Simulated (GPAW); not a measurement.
# N K edge of the forms of TaN

How far does the N K near-edge structure depend on which form of TaN is probed?

Each spectrum comes from a core-hole supercell calculation (GPAW, LDA, excited-electron core hole (neutral cell), supercells with 5.8 to 6.9 Å between holes, Gaussian full width 0.9 eV up to 4 eV, rising linearly to 3.5 eV at 25 eV, without spin-orbit coupling). Logs are left out.

### Step 1. The absorbers

| crystal | absorber's surroundings | own zero (eV) | rising edge (eV) | first and strongest maxima up to 24 eV above its own zero, eV (height) |
| --- | --- | --- | --- | --- |
| TaN (P-6m2) | 6 Ta at 2.23 Å (trigonal prismatic, site symmetry -6m2) | 395.1 | 395.2 | 2.9 eV (2.41) and 11.1 eV (0.95) |
| TaN (P6_3/mmc) | 6 Ta at 2.15 Å (distorted trigonal prismatic, site symmetry -6m2) | 395.0 | 394.9 | 0.6 eV (1.36), 5.9 eV (2.76) and 11.3 eV (1.17) |
| TaN (Fm-3m) | 6 Ta at 2.18 Å (octahedral, site symmetry m-3m) | 395.1 | 395.1 | 1.4 eV (2.07), 4.7 eV (1.71), 7.0 eV (2.03) and 10.0 eV (1.30) |

Volume per atom: 10.78 Å³ (P-6m2), 9.89 Å³ (P6_3/mmc) and 10.35 Å³ (Fm-3m).

The rising edge is the photon energy at which the scaled intensity first reaches 0.6 (total-energy differences, less 7.8 eV, the free-atom term for the hole's spin); it carries a common error. In the free atom LDA prices this hole about 4 eV below PBE, which is itself good to a few eV.

### Step 2. The spectra

Energy from 395.0 eV, the lowest zero; each curve has a mean of 1 over its first 20 eV:

```tsv
E (eV)	TaN P-6m2	TaN P6_3/mmc	TaN Fm-3m
-2.00	0.00	0.00	0.00
-1.25	0.00	0.00	0.00
-0.50	0.05	0.15	0.06
0.25	0.83	1.12	0.81
1.00	2.03	1.22	1.72
1.75	2.24	1.13	2.06
2.50	2.34	0.92	1.60
3.25	2.38	0.75	1.17
4.00	1.97	1.54	1.22
4.75	1.70	2.22	1.70
5.50	1.19	2.66	1.57
6.25	0.71	2.62	1.69
7.00	0.48	2.05	2.02
7.75	0.64	1.51	1.86
8.50	0.71	0.99	1.28
9.25	0.72	0.69	1.03
10.00	0.72	0.69	1.28
10.75	0.90	1.02	1.12
11.50	0.92	1.15	0.68
12.25	0.73	0.81	0.45
13.00	0.63	0.50	0.41
13.75	0.66	0.42	0.42
14.50	0.65	0.43	0.47
15.25	0.58	0.44	0.54
16.00	0.58	0.41	0.53
16.75	0.61	0.36	0.38
17.50	0.59	0.33	0.21
18.25	0.51	0.30	0.14
19.00	0.41	0.27	0.18
19.75	0.33	0.26	0.28
20.50	0.31	0.26	0.37
21.25	0.35	0.28	0.42
22.00	0.40	0.34	0.45
22.75	0.44	0.43	0.52
23.50	0.46	0.56	0.64
24.25	0.47	0.71	0.77
25.00	0.48	0.85	0.89
25.75	0.51	0.96	1.03
26.50	0.56	1.05	1.21
27.25	0.64	1.11	1.41
28.00	0.73	1.17	1.54
28.75	0.79	1.22	1.50
29.50	0.80	1.24	1.27
30.25	0.78	1.20	0.96
31.00	0.74	1.08	0.66
31.75	0.74	0.90	0.45
```

### Step 3. Reading

After the best relative shift (up to 4 eV allowed) the most alike pair, TaN (Fm-3m) and TaN (P6_3/mmc), differs by 36 % r.m.s., the least alike, TaN (Fm-3m) and TaN (P-6m2), by 49 %. Between 0 and 20 eV on the axis shown, these two part most near 7.0 eV, where TaN (Fm-3m) is higher by 1.5. The rising edges span 0.3 eV, lowest for TaN (P6_3/mmc). The computed edges of the forms differ. How much of a difference is left by the finite cells wasn't tested for these crystals. A K edge sees empty p states; the first features are N p mixed into the empty d states of the Ta neighbours, and the broad ones above probably into the cations' higher empty bands.

 Lifetime broadening is put in by hand, and intensities beyond about 20 eV depend on it. Meshes are coarse enough for small ripples in TaN (P-6m2) and TaN (P6_3/mmc). Some cells keep the holes under 6.5 Å apart, so shapes are probably not fully converged. The structures are entries of the Crystallography Open Database, used as given.

Measured cost of this study's runs, whether or not they are used above (GPAW, LDA, TaN, cutoff 500 eV), on shared hosts:

| run | atoms | k-mesh | spectrum's k-mesh | empty bands | core hole | hardware | wall time |
| --- | --- | --- | --- | --- | --- | --- | --- |
| SCF | 2 | 10×10×10 | – | – | – | 4 MPI ranks of Arm Neoverse V2 | 3.6 s |
| SCF | 26 | 4×4×4 | – | – | – | 4 MPI ranks of Arm Neoverse V2 | 4 min |
| core-level spectrum | 26 | 4×4×4 | 5×5×5 | 228 | XCH | 4 MPI ranks of Arm Neoverse V2 | 13 min |
| SCF | 4 | 9×9×5 | – | – | – | 4 MPI ranks of Intel Xeon Platinum 8375C at 2.90GHz (Ice Lake) | 10 s |
| SCF | 16 | 4×4×4 | – | – | – | 4 MPI ranks of Intel Xeon Platinum 8375C at 2.90GHz (Ice Lake) | 1.8 min |
| core-level spectrum | 16 | 4×4×4 | 5×5×5 | 137 | XCH | 4 MPI ranks of Intel Xeon Platinum 8375C at 2.90GHz (Ice Lake) | 4.6 min |
| SCF | 2 | 10×10×9 | – | – | – | 4 MPI ranks of Intel Xeon 6975P-C (Granite Rapids) | 5 s |
| SCF | 24 | 3×3×3 | – | – | – | 4 MPI ranks of Intel Xeon 6975P-C (Granite Rapids) | 93 s |
| core-level spectrum | 24 | 3×3×3 | 4×4×4 | 216 | XCH | 4 MPI ranks of Intel Xeon 6975P-C (Granite Rapids) | 6.3 min |

[Logs are printed without paths, hosts, clocks, repeated set-up lines and the standing remarks that a program may print on its own settings, such as how far it seeks lower states.]

[Hosts, paths, dates, database ids (printed as entryN), source tags and the programs' standing remarks are cut or masked in the printed files.]
